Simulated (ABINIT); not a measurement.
# Beyond one shot: BN (R3m), part 2 of 3

Aim: iterate the self-energy on BN (R3m) and follow the gap from cycle to cycle.

ABINIT 10.8.3; LDA and many-body steps on it, plane waves. Known limits of the many-body steps: not at the basis limit.

So far. Step 4 (G0W0): The gap on the mesh goes from 4.13 eV to 5.79 eV, a correction of +1.66 eV. Step 5 (evGW0, cycle 1): Against G0W0 in ABINIT (6×6×6 mesh, 16 bands, screening to 106.1 eV, Godby-Needs plasmon pole), the gap moves by +0.333 eV. This first cycle still uses the starting levels; it takes the full correction, at all points of the mesh, and its linearised value is 5.793 eV.

### Step 6. evGW0, cycle 2

Level of this step: evGW0 on LDA, plane waves, norm-conserving pseudopotentials (ABINIT).

The corrected levels of the last cycle go back in.

run.abi reads:

```
acell 3*1.0 Angstrom
rprim 
  1.251121783212 0.722335498301 3.372934403305
  -1.251121783212 0.722335498301 3.372934403305
  -0.000000000000 -1.444670996678 3.372934403289
ntypat 2
znucl 5 7
natom 2
typat 1 2
xred 
  0.999671200000 0.999671200000 0.999671200000
  0.332761800000 0.332761800000 0.332761800000
pp_dirpath "pseudos"
pseudos "B.upf, N.upf"
ecut 36
ngkpt 6 6 6
nshiftk 1
shiftk 0 0 0
kptopt 1
chksymbreak 0
istwfk *1
occopt 1
irdwfk 1
optdriver 4
nband 16
gwcalctyp 10
ecutsigx 36
symsigma 1
nkptgw 32
kptgw 
  0.0000000000 0.0000000000 0.0000000000
  0.1666666667 0.0000000000 0.0000000000
  0.3333333333 0.0000000000 0.0000000000
  0.5000000000 0.0000000000 0.0000000000
  0.1666666667 0.1666666667 0.0000000000
  0.3333333333 0.1666666667 0.0000000000
  0.5000000000 0.1666666667 0.0000000000
  -0.3333333333 0.1666666667 0.0000000000
  -0.1666666667 0.1666666667 0.0000000000
  0.3333333333 0.3333333333 0.0000000000
  0.5000000000 0.3333333333 0.0000000000
  -0.3333333333 0.3333333333 0.0000000000
  0.5000000000 0.5000000000 0.0000000000
  0.1666666667 0.1666666667 0.1666666667
  0.3333333333 0.1666666667 0.1666666667
  0.5000000000 0.1666666667 0.1666666667
  -0.3333333333 0.1666666667 0.1666666667
  -0.1666666667 0.1666666667 0.1666666667
  0.3333333333 0.3333333333 0.1666666667
  0.5000000000 0.3333333333 0.1666666667
  -0.3333333333 0.3333333333 0.1666666667
  -0.1666666667 0.3333333333 0.1666666667
  0.5000000000 0.5000000000 0.1666666667
  -0.3333333333 0.5000000000 0.1666666667
  -0.1666666667 0.5000000000 0.1666666667
  -0.3333333333 -0.3333333333 0.1666666667
  0.3333333333 0.3333333333 0.3333333333
  0.5000000000 0.3333333333 0.3333333333
  -0.3333333333 0.3333333333 0.3333333333
  0.5000000000 0.5000000000 0.3333333333
  -0.3333333333 0.5000000000 0.3333333333
  0.5000000000 0.5000000000 0.5000000000
bdgw 
  1 8
  1 8
  1 8
  1 8
  1 8
  1 8
  1 8
  1 8
  1 8
  1 8
  1 8
  1 8
  1 8
  1 8
  1 8
  1 8
  1 8
  1 8
  1 8
  1 8
  1 8
  1 8
  1 8
  1 8
  1 8
  1 8
  1 8
  1 8
  1 8
  1 8
  1 8
  1 8
ecuteps 3.9
irdscr 1
ppmodel 1
irdqps 1
indata_prefix "in"
outdata_prefix "out"
tmpdata_prefix "tmp"
```

The run is started by

```sh
> OMP_NUM_THREADS=1 mpirun -n 4 abinit run.abi > log
```

Output:

```text
.Version 10.8.3 of ABINIT. v10.8.2 released Aug 2026.

 Symmetries : space group R3 m (#160); Bravais hR (rhombohedral)
[... echo of the input left out ...]
== DATASET  1 ==================================================================
-   mpi_nproc: 4, omp_nthreads: 1 (-1 if OMP is not activated)

--- !DatasetInfo
iteration_state: {dtset: 1, }
dimensions: {natom: 2, nkpt: 32, mband: 16, nsppol: 1, nspinor: 1, nspden: 1, mpw: 1289, }
cutoff_energies: {ecut:  36.0, pawecutdg:  -1.0, }
[...]
.  kptgw no:  3; Maximum DeltaE = (   0.163  -0.012) for band index:  1
[...]
.  kptgw no: 31; Maximum DeltaE = (  -0.186   0.000) for band index:  7
.  kptgw no: 32; Maximum DeltaE = (   0.193   0.006) for band index:  1

== END DATASET(S) ==============================================================
================================================================================

 -outvars: echo values of variables after computation  --------
           etotal      0.0000000000E+00
            nband          16
             nkpt          32
          spgroup         160
 [... the other variables as echoed above ...]

 Calculation completed.
```

The job ended after 50 s (4 MPI ranks of Arm Neoverse V2, shared host; peak memory 1.5 GiB).

Numbers from this step:

```yaml
quasiparticle_gap_on_the_mesh: 6.030 eV
gap_of_the_density_functional_on_the_mesh: 4.132 eV
k_of_the_valence_top: -0.3333, 0.3333, 0
k_of_the_conduction_bottom: 0.5, 0.5, 0
least_direct_quasiparticle_gap_on_the_computed_points: 6.597 eV
```

Against the cycle before, the gap moves by −0.096 eV.

### Step 7. evGW0, cycle 3

run.abi is that of step 6.

Output:

```text
.Version 10.8.3 of ABINIT. v10.8.2 released Aug 2026.

 Symmetries : space group R3 m (#160); Bravais hR (rhombohedral)
[... echo of the input left out ...]
== DATASET  1 ==================================================================
-   mpi_nproc: 4, omp_nthreads: 1 (-1 if OMP is not activated)

--- !DatasetInfo
iteration_state: {dtset: 1, }
dimensions: {natom: 2, nkpt: 32, mband: 16, nsppol: 1, nspinor: 1, nspden: 1, mpw: 1289, }
cutoff_energies: {ecut:  36.0, pawecutdg:  -1.0, }
[...]
.  kptgw no:  3; Maximum DeltaE = (  -0.047   0.002) for band index:  1
[...]
.  kptgw no: 31; Maximum DeltaE = (  -0.026  -0.002) for band index:  1
.  kptgw no: 32; Maximum DeltaE = (  -0.093  -0.005) for band index:  1

== END DATASET(S) ==============================================================
================================================================================

 -outvars: echo values of variables after computation  --------
           etotal      0.0000000000E+00
            nband          16
             nkpt          32
          spgroup         160
 [... the other variables as echoed above ...]

 Calculation completed.
```

Run time: 50 s. Hardware: 4 MPI ranks; peak memory 1.5 GiB.

This step gave:

```yaml
quasiparticle_gap_on_the_mesh: 6.029 eV
gap_of_the_density_functional_on_the_mesh: 4.132 eV
k_of_the_valence_top: -0.3333, 0.3333, 0
k_of_the_conduction_bottom: 0.5, 0.5, 0
least_direct_quasiparticle_gap_on_the_computed_points: 6.597 eV
```

Against the cycle before, the gap moves by −0.001 eV.

### Step 8. Screening, 6×6×6 mesh, 16 bands, screening to 106.1 eV

This step: RPA screening on LDA, plane waves, norm-conserving pseudopotentials.

run.abi reads:

```
acell 3*1.0 Angstrom
rprim 
  1.251121783212 0.722335498301 3.372934403305
  -1.251121783212 0.722335498301 3.372934403305
  -0.000000000000 -1.444670996678 3.372934403289
ntypat 2
znucl 5 7
natom 2
typat 1 2
xred 
  0.999671200000 0.999671200000 0.999671200000
  0.332761800000 0.332761800000 0.332761800000
pp_dirpath "pseudos"
pseudos "B.upf, N.upf"
ecut 36
ngkpt 6 6 6
nshiftk 1
shiftk 0 0 0
kptopt 1
chksymbreak 0
istwfk *1
occopt 1
irdwfk 1
optdriver 3
nband 16
ecuteps 3.9
inclvkb 2
awtr 1
symchi 1
gwcalctyp 10
mbpt_sciss 2.452 eV
nqptdm 1
qptdm 
  0 0 0
indata_prefix "in"
outdata_prefix "out"
tmpdata_prefix "tmp"
```

Output:

```text
.Version 10.8.3 of ABINIT. v10.8.2 released Aug 2026.

 Symmetries : space group R3 m (#160); Bravais hR (rhombohedral)
[... echo of the input left out ...]
== DATASET  1 ==================================================================
-   mpi_nproc: 4, omp_nthreads: 1 (-1 if OMP is not activated)

--- !DatasetInfo
iteration_state: {dtset: 1, }
dimensions: {natom: 2, nkpt: 32, mband: 16, nsppol: 1, nspinor: 1, nspden: 1, mpw: 1289, }
cutoff_energies: {ecut:  36.0, pawecutdg:  -1.0, }
electrons: {nelect:   8.00000000E+00, charge:   0.00000000E+00, occopt:   1.00000000E+00, tsmear:   1.00000000E-02, }

 SCREENING: Calculation of the susceptibility and dielectric matrices

 Based on a program developped by R.W. Godby, V. Olevano, G. Onida, and L. Reining.
 Incorporated in ABINIT by V. Olevano, G.-M. Rignanese, and M. Torrent.
.Using double precision arithmetic ; gwpc =  8

[... cell and pseudopotentials left out ...]
--------------------------------------------------------------------------------

 ==== K-mesh for the wavefunctions ====
 Number of points in the irreducible wedge :    32
[... list of points left out ...]
 Together with  6 symmetry operations and time-reversal symmetry
 yields   216 points in the full Brillouin Zone.

 ==== Q-mesh for the screening function ====
 Number of points in the irreducible wedge :    32
[... list of points left out ...]
 Together with  6 symmetry operations and time-reversal symmetry
 yields   216 points in the full Brillouin Zone.

 setmesh: FFT mesh size selected  =    25x   25x   25
          total number of points  =        15625

 vcoul_init : cutoff-mode = AUXILIARY_FUNCTION
 q-points for optical limit:   1
     1)      0.000010    0.000020    0.000030

 Dielectric matrix will be calculated only for some
 selected q points provided by the user through the input variables
 nqptdm and qptdm

- screening: taking advantage of time-reversal symmetry
- Maximum band index for partially occupied states nbvw = 4
- Remaining bands to be divided among processors   nbcw = 12
- Number of bands treated by each node ~3

 rdqps: reading QP wavefunctions of the previous step
        looking for file in_QPS
 file not found, 1st iteration initialized with KS eigenelements

 screening : performing a first self-consistency
 update of the energies in W by a scissor operator
 applying a scissor operator of [eV] :   2.452

 Number of electrons calculated from density =    8.0000; Expected =    8.0000
 average of density, n =  0.064818
 r_s =    1.5443
 omega_plasma =   24.5586 [eV]

 calculating chi0 at frequencies [eV] :
  1    0.000000E+00    0.000000E+00
  2    0.000000E+00    2.455859E+01

--------------------------------------------------------------------------------
  q-point number  1        q = ( 0.000000, 0.000000, 0.000000) [r.l.u.]
--------------------------------------------------------------------------------
[... chi0 elements left out ...]
 For q-point:  0.000010 0.000020 0.000030
  dielectric constant =   3.2528
  dielectric constant without local fields =   3.4787

  Average fulfillment of the sum rule on Im[epsilon] for q-point    1 :     38.91  [%]
[... wings left out ...]
== END DATASET(S) ==============================================================
================================================================================

 -outvars: echo values of variables after computation  --------
           etotal      0.0000000000E+00
            nband          16
             nkpt          32
          spgroup         160
 [... the other variables as echoed above ...]

 Calculation completed.
```

It took 1.8 s on 4 MPI ranks; peak memory 0.13 GiB; 6.8 s of CPU time.

Numbers from this step:

```
ε∞ with local fields, on this mesh, along the program's q direction : 3.253
the same without local fields                                       : 3.479
plasma frequency                                                    : 24.56 eV
plane waves in the screening matrix                                 : 41
```

This screening uses the functional's bands under a rigid shift, the mean opening of the cycle before.

### Step 9. Screening, 6×6×6 mesh, 16 bands, screening to 106.1 eV

This step: RPA screening on LDA from quasiparticle energies, plane waves, norm-conserving pseudopotentials.

run.abi: that of step 8 with these lines changed.

```diff
@@ -29,7 +29,37 @@
 symchi 1
+irdqps 1
 gwcalctyp 10
-mbpt_sciss 2.452 eV
-nqptdm 1
+nqptdm 31
 qptdm 
-  0 0 0
+  0.1666666667 0.0000000000 0.0000000000
+  0.3333333333 0.0000000000 0.0000000000
+  0.5000000000 0.0000000000 0.0000000000
+  0.1666666667 0.1666666667 0.0000000000
+  0.3333333333 0.1666666667 0.0000000000
+  0.5000000000 0.1666666667 0.0000000000
+  -0.3333333333 0.1666666667 0.0000000000
+  -0.1666666667 0.1666666667 0.0000000000
+  0.3333333333 0.3333333333 0.0000000000
+  0.5000000000 0.3333333333 0.0000000000
+  -0.3333333333 0.3333333333 0.0000000000
+  0.5000000000 0.5000000000 0.0000000000
+  0.1666666667 0.1666666667 0.1666666667
+  0.3333333333 0.1666666667 0.1666666667
+  0.5000000000 0.1666666667 0.1666666667
+  -0.3333333333 0.1666666667 0.1666666667
+  -0.1666666667 0.1666666667 0.1666666667
+  0.3333333333 0.3333333333 0.1666666667
+  0.5000000000 0.3333333333 0.1666666667
+  -0.3333333333 0.3333333333 0.1666666667
+  -0.1666666667 0.3333333333 0.1666666667
+  0.5000000000 0.5000000000 0.1666666667
+  -0.3333333333 0.5000000000 0.1666666667
+  -0.1666666667 0.5000000000 0.1666666667
+  -0.3333333333 -0.3333333333 0.1666666667
+  0.3333333333 0.3333333333 0.3333333333
+  0.5000000000 0.3333333333 0.3333333333
+  -0.3333333333 0.3333333333 0.3333333333
+  0.5000000000 0.5000000000 0.3333333333
+  -0.3333333333 0.5000000000 0.3333333333
+  0.5000000000 0.5000000000 0.5000000000
 indata_prefix "in"
```

mrgscr.stdin reads:

```
2
merged
q0_SCR
out_SCR
1
```

The run is started by

```sh
> OMP_NUM_THREADS=1 mpirun -n 4 abinit run.abi > log; mrgscr < mrgscr.stdin
```

Output:

```text
.Version 10.8.3 of ABINIT. v10.8.2 released Aug 2026.

 Symmetries : space group R3 m (#160); Bravais hR (rhombohedral)
[... echo of the input left out ...]
== DATASET  1 ==================================================================
-   mpi_nproc: 4, omp_nthreads: 1 (-1 if OMP is not activated)

--- !DatasetInfo
iteration_state: {dtset: 1, }
dimensions: {natom: 2, nkpt: 32, mband: 16, nsppol: 1, nspinor: 1, nspden: 1, mpw: 1289, }
cutoff_energies: {ecut:  36.0, pawecutdg:  -1.0, }
[...]
q-point number  1        q = ( 0.166667, 0.000000, 0.000000) [r.l.u.]
--------------------------------------------------------------------------------
[... chi0 elements left out ...]
  Average fulfillment of the sum rule on Im[epsilon] for q-point    2 :     87.06  [%]

--------------------------------------------------------------------------------
  q-point number  2        q = ( 0.333333, 0.000000, 0.000000) [r.l.u.]
--------------------------------------------------------------------------------
[... chi0 elements left out ...]
  Average fulfillment of the sum rule on Im[epsilon] for q-point    3 :     66.73  [%]

 [... 29 further q-points ...]
```

Elapsed: 8.7 s, on 4 MPI ranks; peak memory 0.51 GiB.

Numbers from this step:

```
plasma frequency                    : 24.56 eV
plane waves in the screening matrix : 41
```

This screening reads the quasiparticle levels of the cycle before.

### Step 10. evGW, cycle 1

This step: evGW on LDA, plane waves, norm-conserving pseudopotentials.

run.abi: that of step 9 with these lines changed.

```diff
@@ -23,12 +23,10 @@
 irdwfk 1
-optdriver 3
+optdriver 4
 nband 16
-ecuteps 3.9
-inclvkb 2
-awtr 1
-symchi 1
-irdqps 1
 gwcalctyp 10
-nqptdm 31
-qptdm 
+ecutsigx 36
+symsigma 1
+nkptgw 32
+kptgw 
+  0.0000000000 0.0000000000 0.0000000000
   0.1666666667 0.0000000000 0.0000000000
@@ -64,2 +62,39 @@
   0.5000000000 0.5000000000 0.5000000000
+bdgw 
+  1 8
+  1 8
+  1 8
+  1 8
+  1 8
+  1 8
+  1 8
+  1 8
+  1 8
+  1 8
+  1 8
+  1 8
+  1 8
+  1 8
+  1 8
+  1 8
+  1 8
+  1 8
+  1 8
+  1 8
+  1 8
+  1 8
+  1 8
+  1 8
+  1 8
+  1 8
+  1 8
+  1 8
+  1 8
+  1 8
+  1 8
+  1 8
+ecuteps 3.9
+irdscr 1
+ppmodel 1
+irdqps 1
 indata_prefix "in"
```

The run is started by

```sh
> OMP_NUM_THREADS=1 mpirun -n 4 abinit run.abi > log
```

Output:

```text
.Version 10.8.3 of ABINIT. v10.8.2 released Aug 2026.

 Symmetries : space group R3 m (#160); Bravais hR (rhombohedral)
[... echo of the input left out ...]
== DATASET  1 ==================================================================
-   mpi_nproc: 4, omp_nthreads: 1 (-1 if OMP is not activated)

--- !DatasetInfo
iteration_state: {dtset: 1, }
dimensions: {natom: 2, nkpt: 32, mband: 16, nsppol: 1, nspinor: 1, nspden: 1, mpw: 1289, }
cutoff_energies: {ecut:  36.0, pawecutdg:  -1.0, }
[...]
.  kptgw no:  3; Maximum DeltaE = (  -0.645  -0.001) for band index:  1
[...]
.  kptgw no: 31; Maximum DeltaE = (  -0.656   0.001) for band index:  1
.  kptgw no: 32; Maximum DeltaE = (  -0.652   0.001) for band index:  1

== END DATASET(S) ==============================================================
================================================================================

 -outvars: echo values of variables after computation  --------
           etotal      0.0000000000E+00
            nband          16
             nkpt          32
          spgroup         160
 [... the other variables as echoed above ...]

 Calculation completed.
```

Run time: 51 s. Hardware: 4 MPI ranks; peak memory 1.5 GiB; 3.4 min of CPU time.

Numbers from this step:

```
quasiparticle gap on the mesh                         : 6.49 eV
gap of the density functional on the mesh             : 4.132 eV
k of the valence top                                  : -0.3333, 0.3333, 0
k of the conduction bottom                            : 0.5, 0.5, 0
least direct quasiparticle gap on the computed points : 7.087 eV
```

Against G0W0 in ABINIT (6×6×6 mesh, 16 bands, screening to 106.1 eV, Godby-Needs plasmon pole), the gap moves by +0.697 eV.

### Step 11. Screening, 6×6×6 mesh, 16 bands, screening to 106.1 eV

This step: RPA screening on LDA, plane waves, norm-conserving pseudopotentials.

run.abi reads:

```
acell 3*1.0 Angstrom
rprim 
  1.251121783212 0.722335498301 3.372934403305
  -1.251121783212 0.722335498301 3.372934403305
  -0.000000000000 -1.444670996678 3.372934403289
ntypat 2
znucl 5 7
natom 2
typat 1 2
xred 
  0.999671200000 0.999671200000 0.999671200000
  0.332761800000 0.332761800000 0.332761800000
pp_dirpath "pseudos"
pseudos "B.upf, N.upf"
ecut 36
ngkpt 6 6 6
nshiftk 1
shiftk 0 0 0
kptopt 1
chksymbreak 0
istwfk *1
occopt 1
irdwfk 1
optdriver 3
nband 16
ecuteps 3.9
inclvkb 2
awtr 1
symchi 1
gwcalctyp 10
mbpt_sciss 2.994 eV
nqptdm 1
qptdm 
  0 0 0
indata_prefix "in"
outdata_prefix "out"
tmpdata_prefix "tmp"
```

Output:

```text
.Version 10.8.3 of ABINIT. v10.8.2 released Aug 2026.

 Symmetries : space group R3 m (#160); Bravais hR (rhombohedral)
[... echo of the input left out ...]
== DATASET  1 ==================================================================
-   mpi_nproc: 4, omp_nthreads: 1 (-1 if OMP is not activated)

--- !DatasetInfo
iteration_state: {dtset: 1, }
dimensions: {natom: 2, nkpt: 32, mband: 16, nsppol: 1, nspinor: 1, nspden: 1, mpw: 1289, }
cutoff_energies: {ecut:  36.0, pawecutdg:  -1.0, }
[...]
[... chi0 elements left out ...]
 For q-point:  0.000010 0.000020 0.000030
  dielectric constant =   3.1542
  dielectric constant without local fields =   3.3661

  Average fulfillment of the sum rule on Im[epsilon] for q-point    1 :     39.67  [%]
[... wings left out ...]
== END DATASET(S) ==============================================================
================================================================================

 -outvars: echo values of variables after computation  --------
           etotal      0.0000000000E+00
            nband          16
             nkpt          32
          spgroup         160
 [... the other variables as echoed above ...]

 Calculation completed.
```

The job ended after 1.8 s (4 MPI ranks; peak memory 0.13 GiB; 6.9 s of CPU time).

Numbers from this step:

```
ε∞ with local fields, on this mesh, along the program's q direction : 3.154
the same without local fields                                       : 3.366
plasma frequency                                                    : 24.56 eV
plane waves in the screening matrix                                 : 41
```

This screening uses the functional's bands under a rigid shift, the mean opening of the cycle before.

(Part 2 of 3 ends here.)

[Paths, hosts, dates, memory and timing lines, banners, echoed tables and standing remarks are left out of the program output.]

[Logs are printed without paths, hosts, clocks, repeated set-up lines and the standing remarks that a program may print on its own settings, such as how far it seeks lower states.]

[Runs of the session that timed out or met a known fault of the program may be left out.]

[Hosts, paths, dates, database ids (printed as entryN), source tags and the programs' standing remarks are cut or masked in the printed files.]

[G0W0 gaps are taken among the corrected bands and points alone; a level outside them can change the order at an edge.]

[Where the unnamed code stands beside ABINIT at settings called matched, ABINIT's density can come from a denser mesh and the files from another edition; pairs whose starting gaps differed by over 0.03 eV were left out, so agreement reads better than it is.]
